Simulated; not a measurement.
# MoP (P-6m2): electron–phonon coupling and resistivity

Aim: how strongly do electrons couple to phonons in MoP (P-6m2), and what resistivity does that give?

Method: DFT PBE, scalar-relativistic, plane waves, PAW; PAW set soft_1.

**Measured values to reproduce.**

“Extremely high conductivity observed in the triple point topological metal MoP” (2019, pmc:6554310) reports for MoP, by specific heat (single crystal grown by chemical vapor transport): Sommerfeld coefficient γ (electronic specific heat coefficient) 2.37 mJ/(mol K²).

Report form: the programs' logs are mostly left out.

**1. The starting structure**

The structure is hexagonal, space group P-6m2 (No. 187). The conventional cell has a = 3.223 Å, b = 3.223 Å, c = 3.191 Å, α = 90.00°, β = 90.00°, γ = 120.00°. Mo has 6 P at 2.45 Å nearest. Nearest to P lie 6 Mo at 2.45 Å. Farther neighbours are not listed.

**2. Relaxing cell and atoms**

The structure is brought to rest under this functional.

File input.yaml:

```yaml
crystal:
  lattice:
    - [3.223, 0.0, 0.0]
    - [-1.6115, 2.7911998764, 0.0]
    - [0.0, 0.0, 3.191]
  atoms:
    - { symbol: Mo, position: [0.0, 0.0, 0.0] }
    - { symbol: P, position: [0.3333333333, 0.6666666667, 0.5] }
kpoints:
  mp_grid: { grid: [12, 12, 10] }
hamiltonian:
  xc: pbe
  pseudopotentials: { kind: paw, paw: { folder: soft_1 } }
scf:
  occupations: { method: gaussian, width: 0.1 }
output:
  forces: true
  stress: true
  eigenvalues: true
relax:
  adjacent_minimum: "off"
  f_tol: 0.005
  max_steps: 80
  cell: { stress_tol: 0.05 }
```

The run is started by

```console
$ dft run input.yaml --threads 16 --pin off --max-ram 92160MiB --backend cuda --events-out ev --progress --plain --runs-dir out --max-vram 78GiB
```

The job ended after 3 s (1 × NVIDIA GB200 with 16 threads of Arm Neoverse V2, shared host; peak memory 1 GiB).

Step by step:

| step | energy less that of the first step (eV) | largest force component (eV/Å) | pressure (GPa) | volume (Å³) |
| --- | --- | --- | --- | --- |
| 1 | 0.0000 | 0.0000 | 2.67 | 28.71 |
| 2 | -0.0017 | 0.0000 | -0.76 | 29.21 |
| 3 | -0.0031 | 0.0000 | 0.01 | 29.07 |
| 4 | -0.0031 | 0.0000 | 0.00 | 29.07 |
| 5* | -0.0031 | 0.0000 | 0.00 | 29.07 |

Relaxation steps marked * repeat the geometry before them on a plane-wave basis chosen anew for their cell, so energy and pressure can jump there.

Forces are held to the 12 operations that the run works with; a distortion that breaks them can't arise in this run.

```
conventional cell, symmetrised  before  after  change
                         a (Å)   3.223  3.241  +0.6 %
                         b (Å)   3.223  3.241  +0.6 %
                         c (Å)   3.191  3.194  +0.1 %
              volume (Å³/atom)   14.35  14.53  +1.3 %
```

The relaxed structure:

```xyz
2
Lattice="3.2414 0.0000 0.0000 -1.6207 2.8072 0.0000 0.0000 0.0000 3.1943" Properties=species:S:1:pos:R:3 pbc="T T T"
Mo    0.0000    0.0000    0.0000
P     0.0000    1.8715    1.5971
```

Numbers from this step:

| Item | Value |
| --- | --- |
| pressure | 0.003206 GPa |
| volume per atom | 14.53 Å³/atom |
| metallic on mesh | yes |
| gap on the k-mesh | 0 eV |

The largest force is now zero by symmetry and the largest stress component 0.0048 GPa.

**3. Relaxing tightly for phonons**

No force is left; the cell is relaxed once more with another smearing and tight thresholds.

input.yaml, the sections that differ from step 2:

```yaml
crystal:
  lattice:
    - [3.241448501, 0.0, 0.0]
    - [-1.6207242505, 2.8071767469, 0.0]
    - [0.0, 0.0, 3.1942583938]
  atoms:
    - { symbol: Mo, position: [0.0, 0.0, 0.0] }
    - { symbol: P, position: [0.3333333333, 0.6666666667, 0.5] }
scf:
  occupations: { method: methfessel_paxton, width: 0.2 }
relax:
  adjacent_minimum: "off"
  f_tol: 0.001
  max_steps: 60
  cell: { stress_tol: 0.01 }
# kpoints, hamiltonian, output: as in step 2
```

Run time: 2.3 s. Hardware: 1 × NVIDIA GB200 with 16 threads; peak memory 1.1 GiB.

Little changed from the start: no atom moved by 0.005 Å and no cell edge by 0.1 %.

Numbers from this step:

- pressure: 0.005768 GPa

The largest force is now zero by symmetry and the largest stress component 0.0097 GPa, small enough for phonons.

**4. Electron–phonon run: q 3×3×2, k 9×9×8, scattering 12×12×12**

Phonons, couplings and the Boltzmann equation in one run.

File input.yaml:

```yaml
crystal:
  lattice:
    - [3.2412405761, 0.0, 0.0]
    - [-1.620620288, 2.8069966787, 0.0]
    - [0.0, 0.0, 3.1943006622]
  atoms:
    - { symbol: Mo, position: [0.0, 0.0, 0.0] }
    - { symbol: P, position: [0.3333333333, 0.6666666667, 0.5] }
kpoints:
  mp_grid: { grid: [9, 9, 8] }
hamiltonian:
  xc: pbe
  pseudopotentials: { kind: paw, paw: { folder: soft_1 } }
scf:
  occupations: { method: methfessel_paxton, width: 0.2 }
output:
  eigenvalues: true
phonons:
  method: dfpt
  qmesh: [3, 3, 2]
  temperatures: { t_max: 1000, t_step: 50 }
  qpath:
    path:
      - [[0.0, 0.0, 0.0], [0.5, 0.0, 0.0], [0.33333333, 0.33333333, 0.0], [0.0, 0.0, 0.0], [0.0, 0.0, 0.5], [0.5, 0.0, 0.5], [0.33333333, 0.33333333, 0.5], [0.0, 0.0, 0.5]]
      - [[0.5, 0.0, 0.5], [0.5, 0.0, 0.0]]
    npoints: 6
  electrical_resistivity:
    mesh: [12, 12, 12]
    temperatures: [20.0, 50.0, 80.0, 100.0, 150.0, 200.0, 273.0, 300.0, 400.0, 500.0, 600.0, 800.0]
  superconductivity: { mesh: [12, 12, 12] }
```

Wall time 10 s (1 × NVIDIA GB200 with 16 threads); peak memory 1.1 GiB.

This step gave:

| Item | Value |
| --- | --- |
| zero-point energy | 0.1038 eV/cell |
| share of imaginary modes in the plain interpolation between solved wavevectors | 0 |
| highest frequency, solved or plainly interpolated | 433.6 cm⁻¹ |
| Debye temperature (second moment) | 552 K |
| resistivity at 300 K | 11.88 μΩ cm, mean of the axes |
| coupling constant λ | 0.2714 |
| density of states at the Fermi level | 0.3986 states/eV a spin and cell |
| log mean phonon energy ħω_log | 27.43 meV |
| transport coupling constant λ_tr | 0.3147, 0.3147, 0.3315 (xx, yy, zz) |
| Drude plasma energy | 4.985, 4.985, 6.048 eV (xx, yy, zz) |
| resistivity times mean free path | 13.05, 13.05, 8.988 × 10⁻¹⁶ Ω m² (xx, yy, zz) |
| second-moment phonon energy ħω₂ | 32.29 meV |
| coupling λ by branch | 0.0924, 0.0542, 0.0396, 0.0281, 0.0233, 0.0339 (branches by rank of frequency) |

Some points of the scattering mesh along the symmetry lines, up to three branches each (those of largest λ), at most 39 rows; the frequencies are those of the scattering step, which can differ from the solved and plainly interpolated ones; single rows converge slowly. Mode couplings:

```csv
q1,q2,q3,branch,ħω (meV),λ_q,half width (meV)
0.3333,0,0,3,25.7,0.096,0.0794
0.3333,0,0,4,43.87,0.0438,0.106
0.3333,0,0,6,52.99,0.0512,0.18
0.3333,0.3333,0,1,20.6,0.3,0.16
0.3333,0.3333,0,2,24.47,0.0754,0.0566
0.3333,0.3333,0,3,25.93,0.109,0.0914
0,0,0.3333,4,41.27,0.0264,0.0563
0,0,0.3333,5,41.27,0.0264,0.0563
0,0,0.3333,6,52.26,0.0805,0.275
0.25,0,0.5,1,21.13,0.0814,0.0455
0.25,0,0.5,4,38.68,0.0226,0.0423
0.25,0,0.5,6,50.71,0.0434,0.14
0.4167,0.1667,0.5,1,22.02,0.0931,0.0565
0.4167,0.1667,0.5,2,26.75,0.0818,0.0733
0.4167,0.1667,0.5,6,47.66,0.0203,0.0577
0.0833,0.0833,0.5,1,22.77,0.0246,0.016
0.0833,0.0833,0.5,3,32.1,0.0161,0.0207
0.0833,0.0833,0.5,6,52.31,0.0548,0.188
0.5,0,0.3333,1,22.74,0.161,0.104
0.5,0,0.3333,2,23.99,0.0534,0.0385
0.5,0,0.3333,5,46.32,0.0266,0.0714
0.5,0,0,2,23.69,0.0626,0.044
0.5,0,0,3,29,0.12,0.126
0.5,0,0,4,42.05,0.0494,0.109
```

By its own test the run is not converged in the mesh. λ = 0.271 and 11.9 μΩ cm at 300 K. The run's own test puts 66 % between its two finest meshes on the component of the resistivity at 300 K that moves most, so it is not converged. By the run's own test λ moves by 12 % between its two finest scattering meshes.

**5. Electron–phonon run: q 3×3×3, k 9×9×9, scattering 18×18×12**

The next rung changes the q mesh, which sets the reach of the force constants and couplings; the k mesh of the density and its response; the scattering mesh, which samples the Fermi surface; the phonon self-energy between the q points, now taken in.

input.yaml, the sections that differ from step 4:

```yaml
kpoints:
  mp_grid: { grid: [9, 9, 9] }
phonons:
  method: dfpt
  qmesh: [3, 3, 3]
  temperatures: { t_max: 1000, t_step: 50 }
  qpath:
    path:
      - [[0.0, 0.0, 0.0], [0.5, 0.0, 0.0], [0.33333333, 0.33333333, 0.0], [0.0, 0.0, 0.0], [0.0, 0.0, 0.5], [0.5, 0.0, 0.5], [0.33333333, 0.33333333, 0.5], [0.0, 0.0, 0.5]]
      - [[0.5, 0.0, 0.5], [0.5, 0.0, 0.0]]
    npoints: 6
  electrical_resistivity:
    mesh: [18, 18, 12]
    temperatures: [20.0, 50.0, 80.0, 100.0, 150.0, 200.0, 273.0, 300.0, 400.0, 500.0, 600.0, 800.0]
  superconductivity: { mesh: [18, 18, 12] }
# crystal, hamiltonian, scf, output: as in step 4
```

Wall time 18 s (1 × NVIDIA GB200 with 16 threads); peak memory 2.2 GiB.

This step gave:

* zero-point energy: 0.1043 eV/cell
* highest frequency, solved or plainly interpolated: 434 cm⁻¹
* Debye temperature (second moment): 554 K
* resistivity at 300 K: 11.4 μΩ cm, mean of the axes
* coupling constant λ: 0.2678
* density of states at the Fermi level: 0.4036 states/eV a spin and cell
* log mean phonon energy ħω_log: 27.99 meV
* transport coupling constant λ_tr: 0.3087, 0.3087, 0.3364 (xx, yy, zz)
* Drude plasma energy: 5.056, 5.056, 6.029 eV (xx, yy, zz)
* resistivity times mean free path: 12.73, 12.73, 9.095 × 10⁻¹⁶ Ω m² (xx, yy, zz)
* second-moment phonon energy ħω₂: 32.83 meV
* coupling λ by branch: 0.0891, 0.0565, 0.0353, 0.0266, 0.0224, 0.0378 (branches by rank of frequency)

By its own test the run is not converged in the mesh. λ = 0.268 and 11.4 μΩ cm at 300 K, against 0.271 and 11.9 in the run with q 3×3×2, k 9×9×8, scattering 12×12×12 (-1.3 % and -4.0 %). The run's own test puts 65 % between its two finest meshes on the component of the resistivity at 300 K that moves most, more than that change. By the run's own test λ moves by 13 % between its two finest scattering meshes.

**6. Coupling and resistivity: q 6×6×4, k 12×12×12, scattering 24×24×16**

The next rung changes the q mesh, which sets the reach of the force constants and couplings; the k mesh of the density and its response; the scattering mesh, which samples the Fermi surface.

input.yaml, the sections that differ from step 5:

```yaml
kpoints:
  mp_grid: { grid: [12, 12, 12] }
phonons:
  method: dfpt
  qmesh: [6, 6, 4]
  temperatures: { t_max: 1000, t_step: 50 }
  qpath:
    path:
      - [[0.0, 0.0, 0.0], [0.5, 0.0, 0.0], [0.33333333, 0.33333333, 0.0], [0.0, 0.0, 0.0], [0.0, 0.0, 0.5], [0.5, 0.0, 0.5], [0.33333333, 0.33333333, 0.5], [0.0, 0.0, 0.5]]
      - [[0.5, 0.0, 0.5], [0.5, 0.0, 0.0]]
    npoints: 6
  electrical_resistivity:
    mesh: [24, 24, 16]
    temperatures: [20.0, 50.0, 80.0, 100.0, 150.0, 200.0, 273.0, 300.0, 400.0, 500.0, 600.0, 800.0]
  superconductivity: { mesh: [24, 24, 16] }
# crystal, hamiltonian, scf, output: as in step 5
```

Elapsed: 76 s, on 1 × NVIDIA GB200 with 16 threads; peak memory 8.3 GiB.

Numbers from this step:

```yaml
zero_point_energy: 0.1046 eV/cell
highest_frequency_solved_or_plainly_interpolated: 436.7 cm⁻¹
debye_temperature_second_moment: 555 K
resistivity_at_300_k: 11.3 μΩ cm, mean of the axes
coupling_constant_lambda: 0.2663
density_of_states_at_the_fermi_level: 0.4005 states/eV a spin and cell
log_mean_phonon_energy_omega_log: 27.88 meV
transport_coupling_constant_lambda_tr: 0.3072, 0.3072, 0.327 (xx, yy, zz)
drude_plasma_energy: 5.08, 5.08, 5.922 eV (xx, yy, zz)
resistivity_times_mean_free_path: 12.73, 12.73, 9.142 × 10⁻¹⁶ Ω m² (xx, yy, zz)
second_moment_phonon_energy_omega: 32.80 meV
coupling_lambda_by_branch: 0.0894, 0.0557, 0.0356, 0.0265, 0.0216, 0.0377 (branches by rank of frequency)
```

Resistivity, by row:

```
T (K)  ρ_xx (μΩ cm)     ρ_yy      ρ_zz  ρ by Ziman's lowest order, mean  ρ by relaxation times, mean  within 2 % of the coarser mesh
   20       6.57e-4  6.57e-4  0.001027                         0.002124                     0.001862                              no
   50        0.1627   0.1627    0.1262                           0.2697                       0.1607                              no
   80        0.9441   0.9441    0.6505                            1.198                       0.8365                              no
  100         1.776    1.776     1.205                            2.039                        1.533                              no
  150         4.351    4.351     2.997                            4.445                        3.702                              no
  200         7.101    7.101     5.012                             6.96                        6.062                              no
  273         11.02    11.02     7.959                            10.58                        9.466                              no
  300         12.43    12.43     9.027                             11.9                         10.7                              no
  400         17.52    17.52      12.9                            16.69                        15.14                              no
  500         22.45    22.45     16.69                            21.39                        19.46                              no
  600          27.3     27.3     20.46                            26.04                        23.73                              no
  800         36.82    36.82     28.06                            35.27                        32.17                              no
```

By its own test the run is not converged in the mesh. λ = 0.266 and 11.3 μΩ cm at 300 K, against 0.268 and 11.4 in the run with q 3×3×3, k 9×9×9, scattering 18×18×12 (-0.6 % and -0.9 %).

**7. Coupling and resistivity: q 6×6×4, k 18×18×16, scattering 30×30×24**

The next rung changes the k mesh of the density and its response; the scattering mesh, which samples the Fermi surface.

input.yaml: that of step 6 with these lines changed.

```diff
@@ -9,3 +9,3 @@
 kpoints:
-  mp_grid: { grid: [12, 12, 12] }
+  mp_grid: { grid: [18, 18, 16] }
 hamiltonian:
@@ -27,4 +27,4 @@
   electrical_resistivity:
-    mesh: [24, 24, 16]
+    mesh: [30, 30, 24]
     temperatures: [20.0, 50.0, 80.0, 100.0, 150.0, 200.0, 273.0, 300.0, 400.0, 500.0, 600.0, 800.0]
-  superconductivity: { mesh: [24, 24, 16] }
+  superconductivity: { mesh: [30, 30, 24] }
```

Elapsed: 1.8 min, on 1 × NVIDIA GB200 with 16 threads; peak memory 8.2 GiB; 15 min of CPU time.

This step gave:

```yaml
zero_point_energy: 0.1049 eV/cell
highest_frequency_solved_or_plainly_interpolated: 431.5 cm⁻¹
debye_temperature_second_moment: 556 K
resistivity_at_300_k: 11.37 μΩ cm, mean of the axes
coupling_constant_lambda: 0.2695
density_of_states_at_the_fermi_level: 0.3983 states/eV a spin and cell
log_mean_phonon_energy_omega_log: 27.81 meV
transport_coupling_constant_lambda_tr: 0.3085, 0.3085, 0.3325 (xx, yy, zz)
drude_plasma_energy: 5.088, 5.088, 5.917 eV (xx, yy, zz)
resistivity_times_mean_free_path: 12.74, 12.74, 9.124 × 10⁻¹⁶ Ω m² (xx, yy, zz)
second_moment_phonon_energy_omega: 32.72 meV
coupling_lambda_by_branch: 0.0914, 0.0565, 0.0357, 0.0262, 0.0217, 0.0381 (branches by rank of frequency)
```

Some points of the scattering mesh along the symmetry lines, up to three branches each (those of largest λ), at most 39 rows; the frequencies are those of the scattering step, which can differ from the solved and plainly interpolated ones; single rows converge slowly. Mode couplings:

```
    q1      q2      q3  branch  ħω (meV)      λ_q  half width (meV)
   0.3       0       0       3     24.48   0.0949            0.0712
   0.3       0       0       4     44.51   0.0286            0.0708
   0.3       0       0       6     52.62   0.0703             0.244
0.3667  0.2667       0       1     22.17    0.195              0.12
0.3667  0.2667       0       2        25   0.0759            0.0594
0.3667  0.2667       0       3     26.43    0.117             0.103
0.0667  0.0667       0       1      6.62   0.0771           0.00423
0.0667  0.0667       0       5     48.98   0.0718             0.216
0.0667  0.0667       0       6     50.57   0.0952             0.305
     0       0  0.3333       4     40.92   0.0238            0.0499
     0       0  0.3333       5     40.92   0.0238            0.0499
     0       0  0.3333       6      52.6   0.0937             0.324
0.1667       0     0.5       1     25.14   0.0291             0.023
0.1667       0     0.5       2      25.4  0.00756            0.0061
0.1667       0     0.5       6     52.08   0.0521             0.177
   0.5       0     0.5       1     21.39    0.164            0.0941
   0.5       0     0.5       2     26.34   0.0312            0.0271
   0.5       0     0.5       3      29.5   0.0183            0.0199
   0.2     0.2     0.5       1     21.94     0.13            0.0785
   0.2     0.2     0.5       2     28.35     0.03            0.0301
   0.2     0.2     0.5       4     41.52   0.0281            0.0607
   0.5       0   0.375       1     21.48    0.175             0.101
   0.5       0   0.375       2     24.53   0.0409            0.0308
   0.5       0   0.375       3     30.41   0.0211            0.0244
   0.5       0       0       2     24.53   0.0561            0.0422
   0.5       0       0       3     28.02    0.124             0.122
   0.5       0       0       4     42.28   0.0563             0.126
```

By its own test the run is not converged in the mesh. λ = 0.270 and 11.4 μΩ cm at 300 K, against 0.266 and 11.3 in the run with q 6×6×4, k 12×12×12, scattering 24×24×16 (+1.2 % and +0.6 %).

[end of part 1 of 2]

[Logs are printed without paths, hosts, clocks, repeated set-up lines and the standing remarks that a program may print on its own settings, such as how far it seeks lower states.]

[Hosts, paths, dates, database ids (printed as entryN), source tags and the programs' standing remarks are cut or masked in the printed files.]
